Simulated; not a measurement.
# Cd_S (−1) in a 72-atom cell of CdS (P6_3mc)

Aim: the structure, spin and electronic states of Cd_S in CdS (P6_3mc) with charge −1. The model is a cell of 72 host atoms with 1 S taken out and 1 Cd put in.

Main program and level: unnamed code; plane-wave PAW DFT, r2SCAN and PBEsol; relaxation and single points of a defect supercell at fixed charge in a uniform background.

This is a report of a sequence of runs, with most program output left out.

**1. The starting structure**

The cell holds 72 atoms: 37 Cd and 35 S. Cell: a = 12.492 Å, b = 12.492 Å, c = 13.535 Å, α = 90.0°, β = 90.0°, γ = 120.0°. It derives from CdS (space group P6_3mc). Nearest the centre at fractional (0.556, 0.444, 0.438): Cd35 at 0.00 Å, Cd30 at 2.54 Å, Cd62 at 2.54 Å, Cd38 at 2.54 Å, Cd33 at 2.55 Å, S32 at 4.15 Å, S28 at 4.15 Å, S64 at 4.15 Å. The cell carries charge −1.

The host's dielectric constants go in as inputs: (6.29, 6.29, 6.38) for the electrons alone, (9.82, 9.82, 10.49) with the ions, computed on the host (DFPT, PBEsol, on the r2SCAN cell), and a cell off the functional's own equilibrium shifts the ionic part.

The cell's shortest repeat is 12.5 Å.

Spin is on, and the cell's moment is fixed at 1 μB.

**2. Geometry, r2SCAN**

Random displacements of about 0.05 Å break the site symmetry at the start, so that the relaxation can reach a distorted minimum if there is one. Forces are taken at one point at (¼, ¼, ¼). The cell holds 1 electron more than the neutral one, with a uniform background that keeps it neutral on the whole. The electron count is odd, so at least one spin is unpaired; this run locks the moment at 1 μB.

The input, qm1_M1.relax/input.yaml:

```yaml
crystal:
  lattice:
    - [12.49167814, -9.0e-08, 0.0]
    - [-6.245839, 10.81811065, 0.0]
    - [0.0, 0.0, 13.53501593]
  atoms:
    - { symbol: Cd, position: [0.22222222, 0.11111111, 0.25005261] }
    - { symbol: Cd, position: [0.11111111, 0.22222222, 5.261e-05] }
    - { symbol: S, position: [0.22222222, 0.11111111, 0.43844739] }
    - { symbol: S, position: [0.11111111, 0.22222222, 0.18844739] }
    - { symbol: Cd, position: [0.22222222, 0.11111111, 0.75005261] }
    - { symbol: Cd, position: [0.11111111, 0.22222222, 0.50005261] }
    - { symbol: S, position: [0.22222222, 0.11111111, 0.93844739] }
    - { symbol: S, position: [0.11111111, 0.22222222, 0.68844739] }
    - { symbol: Cd, position: [0.22222222, 0.44444444, 0.25005261] }
    - { symbol: Cd, position: [0.11111111, 0.55555556, 5.261e-05] }
    - { symbol: S, position: [0.22222222, 0.44444444, 0.43844739] }
    - { symbol: S, position: [0.11111111, 0.55555556, 0.18844739] }
    - { symbol: Cd, position: [0.22222222, 0.44444444, 0.75005261] }
    - { symbol: Cd, position: [0.11111111, 0.55555556, 0.50005261] }
    - { symbol: S, position: [0.22222222, 0.44444444, 0.93844739] }
    - { symbol: S, position: [0.11111111, 0.55555556, 0.68844739] }
    - { symbol: Cd, position: [0.22222222, 0.77777778, 0.25005261] }
    - { symbol: Cd, position: [0.11111111, 0.88888889, 5.261e-05] }
    - { symbol: S, position: [0.22222222, 0.77777778, 0.43844739] }
    - { symbol: S, position: [0.11111111, 0.88888889, 0.18844739] }
    - { symbol: Cd, position: [0.22222222, 0.77777778, 0.75005261] }
    - { symbol: Cd, position: [0.11111111, 0.88888889, 0.50005261] }
    - { symbol: S, position: [0.22222222, 0.77777778, 0.93844739] }
    - { symbol: S, position: [0.11111111, 0.88888889, 0.68844739] }
    - { symbol: Cd, position: [0.55555556, 0.11111111, 0.25005261] }
    - { symbol: Cd, position: [0.44444444, 0.22222222, 5.261e-05] }
    - { symbol: S, position: [0.55555556, 0.11111111, 0.43844739] }
    - { symbol: S, position: [0.44444444, 0.22222222, 0.18844739] }
    - { symbol: Cd, position: [0.55555556, 0.11111111, 0.75005261] }
    - { symbol: Cd, position: [0.44444444, 0.22222222, 0.50005261] }
    - { symbol: S, position: [0.55555556, 0.11111111, 0.93844739] }
    - { symbol: S, position: [0.44444444, 0.22222222, 0.68844739] }
    - { symbol: Cd, position: [0.55555556, 0.44444444, 0.25005261] }
    - { symbol: Cd, position: [0.44444444, 0.55555556, 5.261e-05] }
    - { symbol: Cd, position: [0.55555556, 0.44444444, 0.43844739] }
    - { symbol: S, position: [0.44444444, 0.55555556, 0.18844739] }
    - { symbol: Cd, position: [0.55555556, 0.44444444, 0.75005261] }
    - { symbol: Cd, position: [0.44444444, 0.55555556, 0.50005261] }
    - { symbol: S, position: [0.55555556, 0.44444444, 0.93844739] }
    - { symbol: S, position: [0.44444444, 0.55555556, 0.68844739] }
    - { symbol: Cd, position: [0.55555556, 0.77777778, 0.25005261] }
    - { symbol: Cd, position: [0.44444444, 0.88888889, 5.261e-05] }
    - { symbol: S, position: [0.55555556, 0.77777778, 0.43844739] }
    - { symbol: S, position: [0.44444444, 0.88888889, 0.18844739] }
    - { symbol: Cd, position: [0.55555556, 0.77777778, 0.75005261] }
    - { symbol: Cd, position: [0.44444444, 0.88888889, 0.50005261] }
    - { symbol: S, position: [0.55555556, 0.77777778, 0.93844739] }
    - { symbol: S, position: [0.44444444, 0.88888889, 0.68844739] }
    - { symbol: Cd, position: [0.88888889, 0.11111111, 0.25005261] }
    - { symbol: Cd, position: [0.77777778, 0.22222222, 5.261e-05] }
    - { symbol: S, position: [0.88888889, 0.11111111, 0.43844739] }
    - { symbol: S, position: [0.77777778, 0.22222222, 0.18844739] }
    - { symbol: Cd, position: [0.88888889, 0.11111111, 0.75005261] }
    - { symbol: Cd, position: [0.77777778, 0.22222222, 0.50005261] }
    - { symbol: S, position: [0.88888889, 0.11111111, 0.93844739] }
    - { symbol: S, position: [0.77777778, 0.22222222, 0.68844739] }
    - { symbol: Cd, position: [0.88888889, 0.44444444, 0.25005261] }
    - { symbol: Cd, position: [0.77777778, 0.55555556, 5.261e-05] }
    - { symbol: S, position: [0.88888889, 0.44444444, 0.43844739] }
    - { symbol: S, position: [0.77777778, 0.55555556, 0.18844739] }
    - { symbol: Cd, position: [0.88888889, 0.44444444, 0.75005261] }
    - { symbol: Cd, position: [0.77777778, 0.55555556, 0.50005261] }
    - { symbol: S, position: [0.88888889, 0.44444444, 0.93844739] }
    - { symbol: S, position: [0.77777778, 0.55555556, 0.68844739] }
    - { symbol: Cd, position: [0.88888889, 0.77777778, 0.25005261] }
    - { symbol: Cd, position: [0.77777778, 0.88888889, 5.261e-05] }
    - { symbol: S, position: [0.88888889, 0.77777778, 0.43844739] }
    - { symbol: S, position: [0.77777778, 0.88888889, 0.18844739] }
    - { symbol: Cd, position: [0.88888889, 0.77777778, 0.75005261] }
    - { symbol: Cd, position: [0.77777778, 0.88888889, 0.50005261] }
    - { symbol: S, position: [0.88888889, 0.77777778, 0.93844739] }
    - { symbol: S, position: [0.77777778, 0.88888889, 0.68844739] }
  host:
    repeats: [3, 3, 2]
    atoms:
      - { symbol: Cd, position: [0.66666667, 0.33333333, 0.50010522] }
      - { symbol: Cd, position: [0.33333333, 0.66666667, 0.00010522] }
      - { symbol: S, position: [0.66666667, 0.33333333, 0.87689478] }
      - { symbol: S, position: [0.33333333, 0.66666667, 0.37689478] }
total_charge: -1
basis:
  ecutwfc: 500
  xc_grid: 2
hamiltonian:
  xc: r2scan
  pseudopotentials: { kind: paw, paw: { folder: soft_1 } }
kpoints:
  mp_grid: { grid: [1, 1, 1], shift: [0.25, 0.25, 0.25] }
magnetization:
  spin_polarized: true
  initial_magnetization: 1
  spin_locking: { lock_magnetization: hard }
scf:
  occupations: { method: fixed }
  max_iter: 80
output:
  forces: true
  charged_corrections:
    epsilon: [6.29, 6.29, 6.38]
    static_epsilon: [9.82, 9.82, 10.49]
    defect_position: [0.555556, 0.444444, 0.438447]
relax:
  f_tol: 0.02
  max_steps: 80
  random_displacement: { amplitude: 0.05, seed: 1499 }
checkpoint:
  write: "../qm1_M1.relax.run"
  compress: false
  write_wavefunctions: true
  write_every: 100000
```

Command:

```bash
$ dft run input.yaml --threads 32 --pin off --max-ram 56524MiB --backend cuda --events-out ev --progress --plain --runs-dir out --max-vram 78GiB
```

The job ended after 46 s (1 × NVIDIA GB200 with 32 threads of Arm Neoverse V2, shared host; peak memory 4.7 GiB).

Relaxation path:

```csv
step,energy less that of the first step (eV),largest force component (eV/Å)
1,0.0000,0.8375
2,-0.8863,0.2718
3,-1.0703,0.2797
4,-1.1694,0.3225
5,-1.2293,0.1702
6,-1.2636,0.1051
7,-1.2469,0.1186
8,-1.2774,0.0279
9,-1.2767,0.0361
10,-1.2791,0.0135
11,-1.2798,0.0193
12,-1.2833,0.0430
13,-1.2936,0.0761
14,-1.3127,0.1134
15,-1.3394,0.2777
16,-1.3739,0.0559
17,-1.3822,0.0817
18,-1.3891,0.0360
19,-1.3907,0.0184
```

Relaxation steps 7, 9 were tried and not accepted.

The atoms that moved most (Å, from the sites as typed, ahead of the random displacement, the mean shift of all atoms taken out):

```csv
atom,dx,dy,dz,length
Cd62,-0.717,0.304,0.199,0.804
Cd38,0.524,0.288,0.277,0.659
Cd35,-0.135,-0.376,-0.366,0.542
Cd33,0.102,-0.094,-0.447,0.468
S11,0.259,0.180,0.108,0.333
Cd30,-0.121,-0.283,0.099,0.323
S59,-0.235,0.185,0.096,0.314
S28,0.022,-0.189,-0.210,0.284
```

The largest force component ends at 0.0184 eV/Å, within the tolerance of 0.02 eV/Å. The energy fell by 1.39 eV, counted from the randomly displaced start.

Neighbours of Cd35 at the end:

```csv
atom,distance (Å)
Cd30,2.651
Cd33,2.657
Cd38,2.773
Cd62,2.783
S11,3.841
S28,3.919
S27,3.992
S3,4.012
S36,4.016
```

**3. Single point**

Defect states can disperse in a cell of this size, so the energy is taken again at a 2×2×2 shifted mesh, on the relaxed structure. This run also reports how far each state near the gap is spread, and the spin density at the nuclei.

The sampling is now a 2×2×2 shifted mesh.

The input, qm1_M1.point/input.yaml:

```yaml
crystal:
  checkpoint: "../qm1_M1.relax.run"
  host: checkpoint
total_charge: -1
basis:
  ecutwfc: 500
  xc_grid: 2
hamiltonian:
  xc: r2scan
  pseudopotentials: { kind: paw, paw: { folder: soft_1 } }
kpoints:
  mp_grid: { grid: [2, 2, 2], shift: [0.5, 0.5, 0.5] }
magnetization:
  spin_polarized: true
  initial_magnetization: 1
  spin_locking: { lock_magnetization: hard }
scf:
  occupations: { method: fermi_dirac, width: 0.01 }
  max_iter: 80
output:
  forces: true
  eigenvalues: true
  charged_corrections:
    epsilon: [6.29, 6.29, 6.38]
    static_epsilon: [9.82, 9.82, 10.49]
    defect_position: [0.555556, 0.444444, 0.438447]
  eigenstates: { localisation: true }
  populations: true
  efg: {}
checkpoint:
  read: "../qm1_M1.relax.run"
  write: "../qm1_M1.point.run"
  compress: false
  write_wavefunctions: false
  write_every: 100000
```

It took 17 s on 1 × NVIDIA GB200 with 32 threads; peak memory 6 GiB.

Under r2SCAN at a 2×2×2 shifted mesh the largest force component on this structure is 0.09 eV/Å.

States next to the filling edge at the first k-point, on the run's own zero (eigenstates.tsv). The participation number counts the atoms that a state is spread over, of 72; bands count from 0.

```csv
spin,band,energy (eV),occupation,participation,largest share on,share
down,469,5.984,1.00,43.8,S59,0.05
down,470,6.007,1.00,43.5,S39,0.05
down,471,6.052,1.00,37.8,S59,0.07
down,472,6.130,1.00,48.4,S51,0.03
down,473,6.176,1.00,48.1,S3,0.04
down,474,7.825,1.00,10.5,Cd35,0.22
down,475,8.800,0.00,10.7,Cd35,0.21
down,476,9.060,0.00,21.7,Cd35,0.14
down,477,9.296,0.00,56.4,Cd35,0.05
down,478,9.837,0.00,65.4,Cd10,0.03
down,479,9.863,0.00,60.1,Cd35,0.04
up,470,5.994,1.00,42.2,S39,0.05
up,471,6.024,1.00,39.7,S59,0.07
up,472,6.120,1.00,47.9,S51,0.03
up,473,6.162,1.00,48.0,S52,0.04
up,474,7.693,1.00,10.8,Cd35,0.20
up,475,8.252,1.00,8.4,Cd35,0.24
up,476,9.000,0.00,18.0,Cd35,0.15
up,477,9.277,0.00,60.6,Cd35,0.05
up,478,9.806,0.00,65.8,Cd37,0.03
up,479,9.847,0.00,60.0,Cd35,0.04
up,480,9.998,0.00,64.6,Cd21,0.03
```

Under r2SCAN at the first k-point of a 2×2×2 shifted mesh, the highest filled state is spin up, spread over 8 of 72 atoms, and the lowest empty one, 0.55 eV above it, is spin down, spread over 11 of 72 atoms.

The largest moments in the atoms' spheres: Cd30 0.06, Cd35 0.06, Cd33 0.05, S3 0.04, S32 0.03, S60 0.03 μB.

Isotropic hyperfine couplings from the contact spin densities (Fermi contact term with core polarisation, no dipolar part), the largest:

```csv
atom,isotope,distance from the centre (Å),contact spin density (e/Å³),A (MHz)
Cd30,111Cd,2.85,14.0,-1971.3
Cd33,111Cd,3.01,9.76,-1376.3
Cd35,111Cd,0.54,-1.67,235.8
Cd34,111Cd,6.52,0.489,-69.0
Cd58,111Cd,6.56,0.421,-59.4
Cd29,111Cd,5.96,0.321,-45.3
Cd22,111Cd,6.30,0.310,-43.7
Cd46,111Cd,6.38,0.299,-42.1
S32,33S,4.28,0.803,40.8
Cd38,111Cd,2.42,0.256,-36.2
```

**4. Single point, PBEsol**

PBEsol on the same structure is run to see how far the result rests on the functional, though not on the errors that semilocal functionals share; the sampling changes too, to one point at (¼, ¼, ¼), so differences hold both changes. This run also reports how far each state near the gap is spread, and the spin density at the nuclei.

The sampling is now one point at (¼, ¼, ¼).

The input, qm1_M1.pbesol/input.yaml:

```yaml
crystal:
  checkpoint: "../qm1_M1.relax.run"
  host: checkpoint
total_charge: -1
basis:
  ecutwfc: 420
  xc_grid: 2
hamiltonian:
  xc: pbesol
  pseudopotentials: { kind: paw, paw: { folder: soft_1 }, xc_functional: pbe }
kpoints:
  mp_grid: { grid: [1, 1, 1], shift: [0.25, 0.25, 0.25] }
magnetization:
  spin_polarized: true
  initial_magnetization: 1
  spin_locking: { lock_magnetization: hard }
scf:
  occupations: { method: fermi_dirac, width: 0.01 }
  max_iter: 80
output:
  forces: true
  eigenvalues: true
  charged_corrections:
    epsilon: [6.29, 6.29, 6.38]
    static_epsilon: [9.82, 9.82, 10.49]
    defect_position: [0.555556, 0.444444, 0.438447]
  eigenstates: { localisation: true }
  populations: true
  efg: {}
checkpoint:
  write: "../qm1_M1.pbesol.run"
  compress: false
  write_wavefunctions: false
  write_every: 100000
```

It took 6.2 s on 1 × NVIDIA GB200 with 32 threads; peak memory 2.2 GiB.

Under PBEsol at one point at (¼, ¼, ¼) the largest force component on this structure is 0.09 eV/Å.

Under PBEsol at one point at (¼, ¼, ¼), the highest filled state is spin up, spread over 10 of 72 atoms, and the lowest empty one, 0.30 eV above it, is spin down, spread over 12 of 72 atoms.

The largest moments in the atoms' spheres: Cd35 0.06, Cd33 0.05, Cd30 0.05, S60 0.04, S32 0.03, S36 0.03 μB.

Isotropic hyperfine couplings from the contact spin densities (Fermi contact term with core polarisation, no dipolar part), the largest:

```csv
atom,isotope,distance from the centre (Å),contact spin density (e/Å³),A (MHz)
Cd30,111Cd,2.85,11.5,-1618.7
Cd33,111Cd,3.01,9.94,-1402.2
Cd22,111Cd,6.30,0.848,-119.6
Cd38,111Cd,2.42,0.762,-107.6
Cd35,111Cd,0.54,-0.746,105.3
```

From the caveats of place-levels on the r2SCAN run of this state at a 2×2×2 shifted mesh, each cut to its opening words:

- charge −1 (1 μB): a band-filling correction moves a carrier to the host's band edge, which changes its energy by -0.386 eV
- charge −1 (1 μB): its displacements don't fall off away from the defect: farther atoms stand 0.061 Å off the host's places
- charge −1 (1 μB): flagged: stability check not made

**5. What came out**

* charge: −1
* total moment: 1.00 μB, locked in the input
* energy gained in the first finished relaxation of this state as set up: 1.39 eV, from the randomly displaced start
* largest displacement from the ideal sites (r2SCAN): 0.80 Å
* neighbours of Cd35 (r2SCAN): Cd 2.65, Cd 2.66, Cd 2.77, Cd 2.78, S 3.84, S 3.92 Å
* move of Cd35 off its site: 0.54 Å
* highest filled state at the first k-point (r2SCAN, 2×2×2 shifted mesh): spin up, spread over 8 of 72 atoms
* lowest empty state at the first k-point (r2SCAN, 2×2×2 shifted mesh): 0.55 eV above it, spin down, spread over 11 of 72 atoms
* highest filled state at the first k-point (PBEsol, one point at (¼, ¼, ¼)): spin up, spread over 10 of 72 atoms
* lowest empty state at the first k-point (PBEsol, one point at (¼, ¼, ¼)): 0.30 eV above it, spin down, spread over 12 of 72 atoms

In words: At charge −1 the cell relaxes by 1.39 eV from its start (a figure that depends in part on that start) in its first finished relaxation; after the last one (r2SCAN) atoms stand up to 0.80 Å from the ideal sites; at the first k-point (r2SCAN, 2×2×2 shifted mesh) the highest filled state is spread over 8 of 72 atoms and the lowest empty one lies 0.55 eV above it. place-levels (r2SCAN) holds charge −1 at 1 μB, and puts (0/−1) at 1.91 eV (with band filling) and (−1/−2) at 2.01 eV (with band filling) above the valence top, with a gap of 1.63 eV. The energy fell by 1.391 eV from the randomly displaced start; against the sites as typed, Cd62 ends farthest off, by 0.80 Å, once the mean shift is taken out. Against a neutral run at the same places, place-levels reads the difference in charge as narrow (1.66 Å where it is widest against the cell, wide from 1.87 Å); the carrier so read can be that of either run. Under r2SCAN at a 2×2×2 shifted mesh, the place-levels run that reads this state adds a band-filling term of -0.39 eV, which it does where it finds carriers beyond a band edge of the host. Under PBEsol at one point at (¼, ¼, ¼), the place-levels run that reads this state adds a band-filling term of -0.79 eV, which it does where it finds carriers beyond a band edge of the host. Keep in mind (r2SCAN results): r2SCAN makes the gap too small and tends to spread out bound carriers; spin–orbit coupling, which can matter with heavy atoms, is left out.

[Logs are printed without paths, hosts, clocks, repeated set-up lines and the standing remarks that a program may print on its own settings, such as how far it seeks lower states.]

[Hosts, paths, dates, database ids (printed as entryN), source tags and the programs' standing remarks are cut or masked in the printed files.]

[A defect's name tells the site on which it was built; relaxed atoms can leave that site.]

[For some hosts the program warned that the k-mesh of the response run may be too coarse for force constants and the static dielectric constant; such warnings are not shown here.]
